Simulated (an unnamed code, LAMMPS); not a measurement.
## Ionic liquid EMIM+ TFSI- with water on MgO(100) at 350 K (162 atoms): a short ab initio trajectory

Wanted: a short trajectory of ionic liquid EMIM+ TFSI- with water on MgO(100) at 350 K (162 atoms) with its pair distributions.

Main program and level: unnamed code; Kohn-Sham DFT, PBEsol, PAW (set soft_2), plane waves.

### Step 1. Set-up

The cell holds 162 atoms: 24 Mg, 40 O, 24 C, 9 N, 41 H, 6 S and 18 F. Cell: a = 8.420 Å, b = 8.420 Å, c = 26.488 Å, α = 90.0°, β = 90.0°, γ = 90.0°. It derives from MgO (MgO(100), 3 layers, 2 x 2 surface cells, a = 4.21 A). 3 EMIM+, 3 TFSI-, 4 H2O placed at random, at 1.48 g/cm³, on a fixed slab of MgO(100), 3 layers, 2 x 2 surface cells, a = 4.21 Å, filling the gap to the slab's periodic image; overlaps pushed apart, then 10 ps at 700 K with MMFF94 bonds, angles, torsions, charges and radii (Halgren, J. Comput. Chem. 17, 490 (1996)) in harmonic and 12-6 forms; SPC/E water (Berendsen, Grigera and Straatsma, J. Phys. Chem. 91, 6269 (1987)); UFF radii (Rappe et al., J. Am. Chem. Soc. 114, 10024 (1992)) and scaled formal charges on the fixed solid; charges of ions scaled by 0.8. Snapshot after 30 ps at 350 K and fixed volume. Regions: solid, 48 atoms (24 Mg and 24 O); liquid, 114 atoms (24 C, 9 N, 41 H, 6 S, 16 O and 18 F).

What the set-up can't give: The network of contacts between molecules at the start is that of the classical potential that made the cell. The functional has no dispersion term, which matters for the binding between molecules or layers. Only the Γ point is sampled, in a cell whose shortest periodic width is 8 Å.

### Step 2. Single point at the start

The forces at the start show how far the geometry lies from a minimum of this functional.

input.yaml reads:

```yaml
crystal:
  lattice:
    - [8.42, 0.0, 0.0]
    - [0.0, 8.42, 0.0]
    - [0.0, 0.0, 26.48848]
  atoms:
    - { symbol: Mg, position: [0.0, 0.0, 0.0] }
    - { symbol: O, position: [0.25, 0.0, 0.0] }
    - { symbol: Mg, position: [0.0, 0.25, 0.07947] }
    - { symbol: O, position: [0.25, 0.25, 0.07947] }
    [... 152 atom lines left out ...]
    - { symbol: O, position: [0.50057, 0.28489, 0.443] }
    - { symbol: H, position: [0.39408, 0.25532, 0.45682] }
    - { symbol: H, position: [0.53896, 0.19902, 0.41995] }
    - { symbol: O, position: [0.9942, 0.87283, 0.24594] }
    - { symbol: H, position: [0.99301, 0.81535, 0.21291] }
    - { symbol: H, position: [0.97205, 0.79612, 0.27389] }
kpoints:
  mp_grid: { grid: [1, 1, 1] }
hamiltonian:
  xc: pbesol
scf:
  occupations: { method: fixed }
output:
  forces: true
```

Command:

```console
> dft run input.yaml --threads 4 --pin off --max-ram 8192MiB --backend cpu --events-out ev --progress --plain --runs-dir out
```

The job ended after 25 s (4 threads of Arm Neoverse V2, shared host; peak memory 2.8 GiB; 96 s of CPU time).

The run gave:

| Item | Value |
| --- | --- |
| free energy | -98051.9722 eV |
| free energy per atom | -605.2591 eV/atom |
| SCF cycles | 11 |
| r.m.s. force component | 0.9175 eV/Å |
| longest force | 4.91 eV/Å |
| Fermi energy | 2.638 eV |

The r.m.s. force component of 0.92 eV/Å sets the starting point.

Neighbours are counted within 1.21 Å (H-O), 1.34 Å (H-C), 2.42 Å (O-Mg), 1.88 Å (O-S), 1.85 Å (C-C), 1.62 Å (C-F), 1.79 Å (C-N), 2.21 Å (C-S), 1.98 Å (N-S), cutoffs set anew for this text.

Length of the force by element and coordination:

```
element  coordination  atoms  mean length of the force (eV/Å)  spread   least   most
      C           all     24                             2.30    1.10   0.601   4.52
      C             3      9                             2.20    1.22   0.601   4.52
      C             4     15                             2.37    1.02   0.904   4.49
      F           all     18                             1.40   0.494   0.682   2.47
      H           all     41                             1.12   0.647   0.289   3.37
     Mg           all     24                            0.443   0.264   0.065  0.897
     Mg             5     15                            0.596   0.202   0.283  0.897
     Mg             6      9                            0.187   0.116   0.065  0.453
      N           all      9                             2.06   0.930   0.849   3.50
      N             2      3                             1.27   0.431   0.855   1.86
      N             3      6                             2.45   0.860   0.849   3.50
      O           all     40                            0.690   0.798  0.0513   4.74
      O             1     11                             1.29    1.20   0.223   4.74
      O             2      5                             1.08   0.458   0.527   1.68
      O             5     16                            0.421   0.133   0.199  0.718
      O             6      8                            0.151  0.0753  0.0513  0.259
      S           all      6                             2.57    1.15    1.50   4.91
```

### Step 3. Dynamics at 350 K

A Nosé–Hoover thermostat steers the temperature while disturbing the dynamics little. The time step is 0.5 fs, short enough for the stretching of bonds to hydrogen.

input.yaml: that of step 2 with these lines changed.

```diff
@@ -15 +15,8 @@
   forces: true
+md:
+  timestep: 0.5
+  n_steps: 130
+  ensemble: nvt_nose_hoover
+  temperature: 350
+  initial_velocities: maxwell_boltzmann
+  seed: 3299
```

Run time: 31 min. Hardware: 4 threads; peak memory 2.9 GiB; 2 h of CPU time.

The program notes that it switched symmetry off.

The trajectory, sampled:

```
time (fs)  T (K)  potential (meV/atom)  conserved (meV/atom)
      0.0    350                   0.0                  0.00
      4.5    368                  -2.4                 -0.03
      8.5    368                  -2.4                 -0.03
     13.0    339                   1.3                 -0.02
     17.5    334                   2.0                 -0.01
     21.5    331                   2.3                 -0.02
     26.0    308                   5.3                 -0.01
     30.5    314                   4.6                 -0.01
     34.5    346                   0.6                 -0.03
     39.0    342                   1.1                 -0.01
     43.5    370                  -2.5                 -0.03
     47.5    371                  -2.5                 -0.01
     52.0    359                  -0.9                  0.01
     56.5    381                  -3.7                 -0.01
     60.5    387                  -4.5                 -0.02
     65.0    393                  -5.2                 -0.03
```

Mean square displacement from the first frame to the last: Mg 0.017 Å², O 0.063 Å², C 0.089 Å², N 0.063 Å², H 0.34 Å², S 0.042 Å², F 0.064 Å².

Table of mean square displacement by time lag:

```
time lag (fs)   C (Å²)   F (Å²)   H (Å²)  Mg (Å²)   N (Å²)   O (Å²)   S (Å²)
          0.5   2.1e-5   1.2e-5   2.6e-4   5.6e-6   2.1e-5   1.2e-5   8.9e-6
          1.5   1.8e-4   1.1e-4  0.00233   5.0e-5   1.8e-4   1.1e-4   8.0e-5
          3.0   7.2e-4   4.2e-4  0.00872   2.0e-4   7.3e-4   4.3e-4   3.2e-4
          4.5  0.00157   9.4e-4   0.0177   4.3e-4  0.00161   9.4e-4   7.1e-4
          5.5  0.00227  0.00139   0.0245   6.4e-4  0.00236  0.00139  0.00104
          7.0  0.00349  0.00221   0.0348  0.00101  0.00369  0.00222  0.00163
          8.5  0.00485  0.00318   0.0453  0.00146  0.00522  0.00320  0.00232
          9.5  0.00580  0.00391   0.0524  0.00179  0.00632  0.00394  0.00282
         11.0  0.00728  0.00510   0.0635  0.00234  0.00807  0.00516  0.00360
         12.5  0.00877  0.00639   0.0746  0.00295  0.00989  0.00649  0.00441
         13.5  0.00974  0.00729   0.0818  0.00338   0.0111  0.00744  0.00495
         15.0   0.0111  0.00869   0.0912  0.00405   0.0130  0.00893  0.00574
         16.5   0.0125   0.0102   0.0984  0.00475   0.0149   0.0105  0.00650
         17.5   0.0133   0.0111    0.102  0.00522   0.0161   0.0116  0.00699
         19.0   0.0145   0.0127    0.106  0.00596   0.0180   0.0132  0.00769
         20.5   0.0156   0.0142    0.110  0.00670   0.0199   0.0149  0.00835
         21.5   0.0164   0.0152    0.113  0.00719   0.0212   0.0161  0.00878
         23.0   0.0176   0.0168    0.119  0.00794   0.0231   0.0179  0.00940
         24.5   0.0189   0.0184    0.125  0.00867   0.0251   0.0196   0.0100
         25.5   0.0199   0.0195    0.131  0.00915   0.0264   0.0208   0.0105
         27.0   0.0213   0.0210    0.138  0.00985   0.0285   0.0226   0.0112
         28.5   0.0229   0.0226    0.146   0.0105   0.0306   0.0244   0.0119
         29.5   0.0240   0.0237    0.151   0.0110   0.0321   0.0256   0.0124
         31.0   0.0258   0.0252    0.158   0.0116   0.0343   0.0274   0.0133
         32.5   0.0277   0.0268    0.166   0.0122   0.0366   0.0292   0.0142
```

The drift taken off is the plain mean over atoms, not the centre of mass, so with hydrogen in the cell the heavy atoms' values at short lags are too large.

Over the second half of 65 fs the temperature averages 366 K, rising from about 343 to 383 K (means over the first and last quarter of that half). The conserved energy stays within 0.04 meV/atom. From first frame to last H has the largest mean square displacement, 0.34 Å² at the end; the farthest move is 1.04 Å. The count of bonds goes from 239 in the first frame to 239 in the last, by one set of cutoffs: 1 pairs passed out of them and 1 came within. The run spans 0.07 ps, too short for its means to be equilibrium values.

### Step 4. Distances and neighbours late in the run

The g(r) is a mean over the second half; what follows it is taken at the last frame.

Bonds before and after, by the cutoffs listed below:

```
pair  bonds before  bonds after  mean before (Å)  mean after (Å)  spread before (Å)  spread after (Å)
 H-O             8            7            1.000           1.003              0.000             0.031
 H-C            33           33            1.094           1.095              0.036             0.031
O-Mg           132          133            2.116           2.121              0.069             0.079
 O-S            12           12            1.438           1.436              0.021             0.026
 C-C             6            6            1.443           1.438              0.041             0.064
 C-F            18           18            1.367           1.345              0.020             0.038
 C-N            18           18            1.381           1.399              0.052             0.068
 C-S             6            6            1.844           1.853              0.027             0.019
 N-S             6            6            1.561           1.648              0.023             0.026
```

Density 1.96 g/cm³, 11.59 Å³ an atom.

Mean of 15 frames. g(r), total and by pair (bins of 0.2 Å):

```csv
r (Å),total,H-H,H-O,H-C,H-Mg,H-F,H-N
0.90,0.28,0.00,2.28,0.00,0.00,0.00,0.00
1.10,1.71,0.00,1.25,20.80,0.00,0.00,0.00
1.30,1.04,0.00,0.14,0.00,0.00,0.00,0.00
1.50,0.74,0.76,0.33,0.00,0.00,0.00,0.00
1.70,0.35,4.21,0.08,0.00,0.00,0.00,0.00
1.90,0.35,2.25,0.20,0.00,0.08,0.02,1.25
2.10,2.22,0.93,0.31,1.93,0.21,0.33,9.25
2.30,0.70,1.59,0.38,1.44,0.11,0.86,1.75
2.50,0.74,1.92,0.75,0.75,0.26,0.50,0.47
2.70,0.71,1.53,0.91,0.94,0.50,0.62,0.33
2.90,1.46,1.19,0.79,1.32,0.49,1.12,0.65
3.10,1.33,1.47,0.73,1.22,0.55,0.96,0.60
3.30,0.80,1.02,0.84,2.21,0.33,1.02,1.58
3.50,0.86,1.18,0.79,1.13,0.54,1.40,0.62
3.70,1.08,0.91,0.70,0.84,0.39,1.20,0.70
3.90,0.71,1.51,0.78,1.21,0.38,0.83,1.02
4.10,0.81,1.05,0.77,1.39,0.24,1.07,1.43
4.30,1.01,1.29,0.94,1.27,0.55,1.22,1.61
4.50,0.83,0.98,0.81,1.08,0.65,1.44,1.34
4.70,1.50,1.03,0.75,0.94,0.82,1.14,0.95
4.90,0.94,0.95,0.78,0.89,0.70,1.08,1.16
5.10,1.21,1.14,0.96,0.93,0.68,1.38,1.19
5.30,1.07,0.94,0.89,1.04,0.71,1.41,1.34
5.50,0.82,0.82,0.81,1.23,0.74,1.17,1.20
5.70,0.78,0.95,0.87,1.06,0.76,1.31,1.08
5.90,1.01,1.02,1.02,1.05,0.76,1.35,1.07
6.10,0.92,1.06,0.95,1.00,0.72,1.24,0.90
6.30,1.21,1.08,0.96,0.99,0.79,1.00,0.95
```

Bonds by pair of elements; cutoffs follow the first minimum of g(r), held within bounds set by covalent radii, and pairs that aren't listed don't count as bonded (cutoffs were set anew for this text, so counts can differ from the run's own analysis):

| pair A-B | cutoff (Å) | bonds | mean length (Å) | spread (Å) | shortest (Å) | B about A | A about B |
| --- | --- | --- | --- | --- | --- | --- | --- |
| H-O | 1.21 | 7 | 1.00 | 0.031 | 0.967 | 0.171 | 0.175 |
| H-C | 1.34 | 33 | 1.09 | 0.031 | 1.03 | 0.805 | 1.38 |
| O-Mg | 2.75 | 133 | 2.12 | 0.079 | 1.98 | 3.33 | 5.54 |
| O-S | 1.88 | 12 | 1.44 | 0.026 | 1.37 | 0.3 | 2 |
| C-C | 1.85 | 6 | 1.44 | 0.064 | 1.34 | 0.5 | 0.5 |
| C-F | 1.62 | 18 | 1.34 | 0.038 | 1.28 | 0.75 | 1 |
| C-N | 1.79 | 18 | 1.40 | 0.068 | 1.31 | 0.75 | 2 |
| C-S | 2.21 | 6 | 1.85 | 0.019 | 1.81 | 0.25 | 1 |
| N-S | 2.08 | 6 | 1.65 | 0.026 | 1.61 | 0.667 | 1 |

How many atoms have how many bonded neighbours:

| element | mean | 0 | 1 | 2 | 3 | 4 | 5 | 6 |
| --- | --- | --- | --- | --- | --- | --- | --- | --- |
| C | 3.62 | 0 | 0 | 0 | 9 | 15 | 0 | 0 |
| F | 1 | 0 | 18 | 0 | 0 | 0 | 0 | 0 |
| H | 0.976 | 1 | 40 | 0 | 0 | 0 | 0 | 0 |
| Mg | 5.54 | 0 | 0 | 0 | 0 | 0 | 11 | 13 |
| N | 2.67 | 0 | 0 | 3 | 6 | 0 | 0 | 0 |
| O | 3.8 | 0 | 10 | 4 | 2 | 0 | 16 | 8 |
| S | 4 | 0 | 0 | 0 | 0 | 6 | 0 | 0 |

Bond angles (no mean is given where the spread exceeds 20°):

| angle | count | mean (°) | spread (°) |
| --- | --- | --- | --- |
| O-Mg-O | 305 | - | - |
| Mg-O-Mg | 280 | - | - |
| H-C-N | 27 | 114 | 9.3 |
| C-C-H | 21 | 119 | 11.7 |
| H-C-H | 21 | 109 | 7.1 |

Bond length by coordination (bonds to H left out):

```csv
element,coordination,atoms,mean bond length (Å)
C,3,9,1.36
C,4,15,1.48
Mg,5,11,2.11
Mg,6,13,2.13
N,2,3,1.65
N,3,6,1.40
O,1,10,1.44
O,2,3,1.92
O,3,2,2.21
O,5,16,2.12
O,6,8,2.12
```

Rings of the network by King's shortest-path rule, up to 12 atoms, one path for each pair of neighbours; H, halogens, alkali and alkaline-earth atoms are left out, and the last column divides by all other atoms, bonded or not:

```csv
ring size (atoms),rings,per network atom
5,3,0.038
```

By these cutoffs 62 % of C atoms have 4, all F atoms have 1, 98 % of H atoms have 1 and 54 % of Mg atoms have 6 bonded neighbours. All rings counted have 5 atoms.

### Step 5. Single point at the last frame

The last frame is solved once more, with the analyses that the dynamics left out.

input.yaml reads:

```yaml
crystal:
  lattice:
    - [8.42, 0.0, 0.0]
    - [0.0, 8.42, 0.0]
    - [0.0, 0.0, 26.48848]
  atoms:
    - { symbol: Mg, position: [0.00313, 0.00391, 0.00388] }
    - { symbol: O, position: [0.2597, 0.99982, 0.99898] }
    - { symbol: Mg, position: [0.00606, 0.2437, 0.07917] }
    - { symbol: O, position: [0.24842, 0.24818, 0.07942] }
    [... 152 atom lines left out ...]
    - { symbol: O, position: [0.52224, 0.32485, 0.4421] }
    - { symbol: H, position: [0.41591, 0.30077, 0.4564] }
    - { symbol: H, position: [0.56093, 0.23061, 0.4225] }
    - { symbol: O, position: [0.99557, 0.89818, 0.24643] }
    - { symbol: H, position: [0.97585, 0.79803, 0.21253] }
    - { symbol: H, position: [0.92532, 0.88464, 0.27636] }
kpoints:
  mp_grid: { grid: [1, 1, 1] }
hamiltonian:
  xc: pbesol
scf:
  occupations: { method: fixed }
output:
  forces: true
  stress: true
  populations: true
  dos:
    method: { smearing: { sigma: 0.15 } }
    de: 0.1
    projected:
      site_lists:
        C: [C]
        F: [F]
        H: [H]
        Mg: [Mg]
        "N": ["N"]
        solid: [0, 1, 2, 3, 4, 5, 6, 7, 8, 9, 10, 11, 12, 13, 14, 15, 16, 17, 18, 19, 20, 21, 22, 23, 24, 25, 26, 27, 28, 29, 30, 31, 32, 33, 34, 35, 36, 37, 38, 39, 40, 41, 42, 43, 44, 45, 46, 47]
  eigenvalues: true
  write_density: true
  write_potential: true
  volumetric_format: npy
```

Wall time 46 s (4 threads); peak memory 3.1 GiB; 3 min of CPU time.

The program notes that the exchange-correlation potential is rough where the density is thin.

The run gave:

```
free energy                                      : -98052.8193 eV
free energy per atom                             : -605.2643 eV/atom
SCF cycles                                       : 11
pressure                                         : -0.9144 GPa
r.m.s. force component                           : 0.9121 eV/Å
longest force                                    : 6.128 eV/Å
Fermi energy                                     : 2.67 eV
gap (highest filled to lowest empty level) : 2.687 eV
spilling of the projection                       : 0.01243
```

(Part 1 of 2 ends here.)

[Logs are printed without paths, hosts, clocks, repeated set-up lines and the standing remarks that a program may print on its own settings, such as how far it seeks lower states.]

[Hosts, paths, dates, database ids (printed as entryN), source tags and the programs' standing remarks are cut or masked in the printed files.]

[The MMFF94 radii named for the starting cell were scaled by 0.96; in molecules described by MMFF94, hydrogen bound to N, O or S took a small fixed 12-6 site in their place.]
